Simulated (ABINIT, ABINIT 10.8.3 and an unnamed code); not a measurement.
**Do two plane-wave codes agree on FeS2 (Marcasite)?**

At matched settings, how closely do two programs agree for FeS2 (Marcasite)?

Method: PBE and many-body steps on it, plane waves, in ABINIT 10.8.3 and the unnamed code.

Most raw output is cut from this account.

The database entry behind the starting cell differs from later determinations by our own check (an axis about 0.6 % short against later determinations), so it need not match the best structure at ambient conditions.

In doubt: one-shot GW on d or f shells is unsure (steps 5, 6, 7), so the values of those runs are not to be relied on.

## Step 1: Set-up

Symmetry: Pnnm, No. 58, orthorhombic system. Conventional cell: a = 4.440 Å, b = 5.390 Å, c = 3.370 Å, α = 90.00°, β = 90.00°, γ = 90.00°. Nearest to Fe lie 6 S at 2.21 to 2.24 Å. Nearest to S lie 3 Fe at 2.21 to 2.24 Å and 1 S at 2.25 Å. Farther neighbours and most contacts between anions are not listed.

The cell and positions come from the Crystallography Open Database and are kept as given unless a step says otherwise.

## Step 2: Empty states on the mesh, 4×2×4 mesh, 231 bands

This step: ABINIT 10.8.3; DFT, PBE, plane waves, norm-conserving pseudopotentials.

The sums over transitions need many empty states on a uniform mesh; this step solves for them.

The input, run.abi:

```
acell 3*1.0 Angstrom
rprim 
  4.440000000000 0.000000000000 0.000000000000
  0.000000000000 5.390000000000 0.000000000000
  0.000000000000 0.000000000000 3.370000000000
ntypat 2
znucl 26 16
natom 6
typat 1 1 2 2 2 2
xred 
  0.000000000000 0.000000000000 0.000000000000
  0.500000000000 0.500000000000 0.500000000000
  0.203000000000 0.375000000000 0.000000000000
  0.297000000000 0.875000000000 0.500000000000
  0.797000000000 0.625000000000 0.000000000000
  0.703000000000 0.125000000000 0.500000000000
pp_dirpath "pseudos"
pseudos "Fe.upf, S.upf"
ecut 41
ngkpt 4 2 4
nshiftk 1
shiftk 0 0 0
kptopt 1
chksymbreak 0
iscf -2
irdden 1
istwfk *1
nband 231
nbdbuf 20
tolwfr 1e-09
nstep 60
prtvol 0
indata_prefix "in"
outdata_prefix "out"
tmpdata_prefix "tmp"
```

Command:

```sh
> OMP_NUM_THREADS=1 mpirun -n 8 abinit run.abi > log
```

This step gave:

| Property | Result |
| --- | --- |
| gap | 0.8286 eV |
| k of the valence top | 0.25, 0, 0.25 |
| k of the conduction bottom | 0, 0.5, 0.5 |
| least direct gap | 1.171 eV |
| k points computed | 18 |
| lowest point of the top converged band, above the valence top | 85.7308 eV |

On this mesh the gap is 0.829 eV.

The density comes from a self-consistent run that is not shown.

## Step 3: Screening, 4×2×4 mesh, 102 bands, screening to 114.3 eV

The RPA dielectric matrix is built and inverted for each q.

This step: RPA screening on PBE, plane waves, norm-conserving pseudopotentials.

Changes to run.abi since step 2:

```diff
@@ -24,10 +24,11 @@
 chksymbreak 0
-iscf -2
-irdden 1
 istwfk *1
-nband 231
-nbdbuf 20
-tolwfr 1e-09
-nstep 60
-prtvol 0
+occopt 1
+irdwfk 1
+optdriver 3
+nband 102
+ecuteps 4.2
+inclvkb 2
+awtr 1
+symchi 1
 indata_prefix "in"
```

Numbers from this step:

| Property | Result |
| --- | --- |
| ε∞ with local fields, on this mesh, along the program's q direction | 19.40 |
| the same without local fields | 20.09 |
| plasma frequency | 30.94 eV |
| plane waves in the screening matrix | 219 |

Local fields lower ε∞ by 3 %. On a Γ-centred mesh this coarse the value itself is usually too large, while a short band sum pulls it down.

## Step 4: ABINIT, norm-conserving, Godby-Needs plasmon pole

The self-energy is evaluated for the states that the input lists, and the levels follow from it, in one-shot runs by the linearised quasiparticle equation.

This step: G0W0 on PBE, plane waves, norm-conserving pseudopotentials.

Changes to run.abi since step 3:

```diff
@@ -27,8 +27,19 @@
 irdwfk 1
-optdriver 3
+optdriver 4
 nband 102
+gwcalctyp 0
+ecutsigx 41
+symsigma 1
+nkptgw 3
+kptgw 
+  0.2500000000 0.0000000000 0.2500000000
+  0.0000000000 0.5000000000 0.5000000000
+  0.0000000000 0.0000000000 0.0000000000
+bdgw 
+  27 30
+  27 30
+  27 30
 ecuteps 4.2
-inclvkb 2
-awtr 1
-symchi 1
+irdscr 1
+ppmodel 1
 indata_prefix "in"
```

This step gave:

| Quantity | Value |
| --- | --- |
| G0W0 gap on the points computed | 0.5720 eV |
| starting gap on the mesh | 0.8286 eV |
| k of the valence top | 0.25, 0, 0.25 |
| k of the conduction bottom | 0, 0, 0 |
| Z at the valence top | 0.722 |
| Z at the conduction bottom | 0.788 |
| least direct G0W0 gap on the computed points | 0.9810 eV |

The gap on the mesh goes from 0.83 eV to 0.57 eV, a correction of −0.26 eV.

## Step 5: unnamed code, norm-conserving, Godby-Needs plasmon pole

This step: unnamed code; G0W0 on PBE, plane waves, norm-conserving pseudopotentials.

G0W0 replaces the xc potential by the self-energy, built once from these orbitals. Only a window of levels is corrected, while the sums run over the empty bands that the input names.

The input, input.yaml:

```yaml
crystal:
  lattice:
    - [4.44, 0.0, 0.0]
    - [0.0, 5.39, 0.0]
    - [0.0, 0.0, 3.37]
  atoms:
    - { symbol: Fe, position: [0.0, 0.0, 0.0] }
    - { symbol: Fe, position: [0.5, 0.5, 0.5] }
    - { symbol: S, position: [0.203, 0.375, 0.0] }
    - { symbol: S, position: [0.297, 0.875, 0.5] }
    - { symbol: S, position: [0.797, 0.625, 0.0] }
    - { symbol: S, position: [0.703, 0.125, 0.5] }
kpoints:
  mp_grid: { grid: [4, 2, 4] }
hamiltonian:
  xc: pbe
  pseudopotentials: { kind: nc, accuracy: standard }
scf:
  occupations: { method: fixed }
gw:
  n_empty_bands: 74
  ecut_chi: 114.29
  qp_bands: [v2, c2]
  qp_kpoints: [[0.25, 0.0, 0.25], [0.0, 0.5, 0.5], [0.0, 0.0, 0.0]]
  screening: { model: godby_needs }
  pair_densities: pseudo
  plasmon_pole_fit_frequency: 30.9422
basis:
  ecutwfc: 1115.67
```

Command:

```sh
> dft run input.yaml --threads 8 --pin off --max-ram 18432MiB --backend cpu --events-out ev --progress --plain --runs-dir out
```

It took 9.4 s on 8 threads; peak memory 1.2 GiB; 69 s of CPU time.

This step gave:

| Quantity | Value |
| --- | --- |
| G0W0 gap on the points computed | 0.5463 eV |
| starting gap on the mesh | 0.8268 eV |
| Z at the valence top | 0.7226 |
| Z at the conduction bottom | 0.7858 |
| k of the valence top | 0.25, 0, 0.25 |
| k of the conduction bottom | 0, 0, 0 |
| gap by the linearised equation | 0.5524 eV |

Against G0W0 in ABINIT (4×2×4 mesh, 102 bands, screening to 114.3 eV, Godby-Needs plasmon pole), the gap moves by −0.026 eV.

## Step 6: unnamed code, PAW, contour deformation

This step: G0W0 on PBE, plane waves, PAW.

input.yaml, the sections that differ from step 5:

```yaml
hamiltonian:
  xc: pbe
gw:
  n_empty_bands: 74
  ecut_chi: 114.29
  qp_bands: [v2, c2]
  qp_kpoints: [[0.25, 0.0, 0.25], [0.0, 0.5, 0.5], [0.0, 0.0, 0.0]]
  screening: { model: contour_deformation }
# crystal, kpoints, scf: as in step 5
# basis: removed
```

Run time: 6.5 s. Hardware: 8 threads; peak memory 0.62 GiB.

Numbers from this step:

| Item | Value |
| --- | --- |
| G0W0 gap on the points computed | 0.8390 eV |
| starting gap on the mesh | 0.8994 eV |
| Z at the valence top | 0.6642 |
| Z at the conduction bottom | 0.7542 |
| k of the valence top | 0.25, 0, 0.25 |
| k of the conduction bottom | 0, 0, 0 |
| gap by the linearised equation | 0.8636 eV |

Against G0W0 in ABINIT (4×2×4 mesh, 102 bands, screening to 114.3 eV, Godby-Needs plasmon pole), the gap moves by +0.267 eV.

## Step 7: unnamed code, norm-conserving, contour deformation

This step: G0W0 on PBE, plane waves, norm-conserving pseudopotentials.

Changes to input.yaml since step 6:

```diff
@@ -16,2 +16,3 @@
   xc: pbe
+  pseudopotentials: { kind: nc, accuracy: standard }
 scf:
@@ -24 +25,4 @@
   screening: { model: contour_deformation }
+  pair_densities: pseudo
+basis:
+  ecutwfc: 1115.67
```

Run time: 11 s. Hardware: 8 threads; peak memory 1.2 GiB.

Numbers from this step:

| Property | Result |
| --- | --- |
| G0W0 gap on the points computed | 0.6100 eV |
| starting gap on the mesh | 0.8268 eV |
| k of the valence top | 0.25, 0, 0.25 |
| k of the conduction bottom | 0, 0, 0 |
| gap by the linearised equation | 0.6302 eV |

Against G0W0 in the unnamed code (4×2×4 mesh, 102 bands, screening to 114.29 eV, contour deformation), the gap moves by −0.229 eV.

## Step 8: The runs together

Times are wall times on the hardware named with each run, good to a factor of about two.

| run | mesh | bands | screening cutoff (eV) | DFT gap (eV) | gap on the mesh (eV) | direct (eV) | ε∞ used | time |
| --- | --- | --- | --- | --- | --- | --- | --- | --- |
| ABINIT, norm-conserving, Godby-Needs plasmon pole | 4×2×4 | 102 | 114.3 | 0.829 | 0.572 | 0.981 | 19.40 | - |
| unnamed code, norm-conserving, Godby-Needs plasmon pole | 4×2×4 | 102 | 114.29 | 0.827 | 0.546 | - | 20.46 | 9.4 s |
| unnamed code, PAW, contour deformation | 4×2×4 | 102 | 114.29 | 0.899 | 0.839 | - | 19.74 | 6.5 s |
| unnamed code, norm-conserving, contour deformation | 4×2×4 | 102 | 114.29 | 0.827 | 0.610 | - | 20.46 | 11 s |

## Step 9: Outcome

| Property | Result |
| --- | --- |
| ABINIT, norm-conserving, Godby-Needs plasmon pole | 0.572 eV |
| unnamed code, norm-conserving, Godby-Needs plasmon pole | 0.546 eV |
| unnamed code, PAW, contour deformation | 0.839 eV |
| unnamed code, norm-conserving, contour deformation | 0.610 eV |
| known limits | not at the basis limit; no spin polarisation; d states lean on the start; coarse k mesh |

unnamed code, norm-conserving, Godby-Needs plasmon pole lies −0.026 eV from ABINIT, norm-conserving, Godby-Needs plasmon pole; the starts differ by −0.002 eV and the shifts by −0.024 eV. The unnamed code solves the quasiparticle equation for its root while ABINIT linearises it; linearised, the unnamed code gives 0.552 eV, −0.020 eV from ABINIT. The unnamed code, PAW, contour deformation lies +0.267 eV from ABINIT, norm-conserving, Godby-Needs plasmon pole; the starts differ by +0.071 eV and the shifts by +0.196 eV. The unnamed code solves the quasiparticle equation for its root while ABINIT linearises it; linearised, the unnamed code gives 0.864 eV, +0.292 eV from ABINIT. The unnamed code, norm-conserving, contour deformation lies +0.038 eV from ABINIT, norm-conserving, Godby-Needs plasmon pole; the starts differ by −0.002 eV and the shifts by +0.040 eV. The unnamed code solves the quasiparticle equation for its root while ABINIT linearises it; linearised, the unnamed code gives 0.630 eV, +0.058 eV from ABINIT. Rows with PAW differ in potentials and in the treatment of core-valence exchange; only pairs with norm-conserving files and the same frequency model test the programs themselves. The unnamed code builds its density on the GW mesh itself and its time holds the whole chain; ABINIT read a density from a denser mesh. Bands and cutoff are finite, so the gap is not at the basis limit. The miss can reach some tenths of an eV and take either sign; the mesh is an error of its own. In the G0W0 runs levels were corrected at 3 k points alone, so a gap called «on the mesh» is the least over those, and an edge elsewhere would be missed. The 4×2×4 mesh is coarse for this cell (its supercell is 11 Å along the shortest edge). The RPA ε∞ on it, from the PBE start, is 19.04, 20.90 and 21.45; such meshes misread the long-range screening, most where the gap is narrow. The runs have no spin polarisation. For a closed low-spin shell that is the natural state; where a d or f shell is open it is a constraint, and the gap is then not the crystal's own. With d states at the gap, one-shot GW leans hard on its start.

[Paths, hosts, dates, memory and timing lines, banners, echoed tables and standing remarks are left out of the program output.]

[Logs are printed without paths, hosts, clocks, repeated set-up lines and the standing remarks that a program may print on its own settings, such as how far it seeks lower states.]

[Runs of the session that timed out or met a known fault of the program may be left out.]

[Hosts, paths, dates, database ids (printed as entryN), source tags and the programs' standing remarks are cut or masked in the printed files.]

[G0W0 gaps are taken among the corrected bands and points alone; a level outside them can change the order at an edge.]

[Where the unnamed code stands beside ABINIT at settings called matched, ABINIT's density can come from a denser mesh and the files from another edition; pairs whose starting gaps differed by over 0.03 eV were left out, so agreement reads better than it is.]
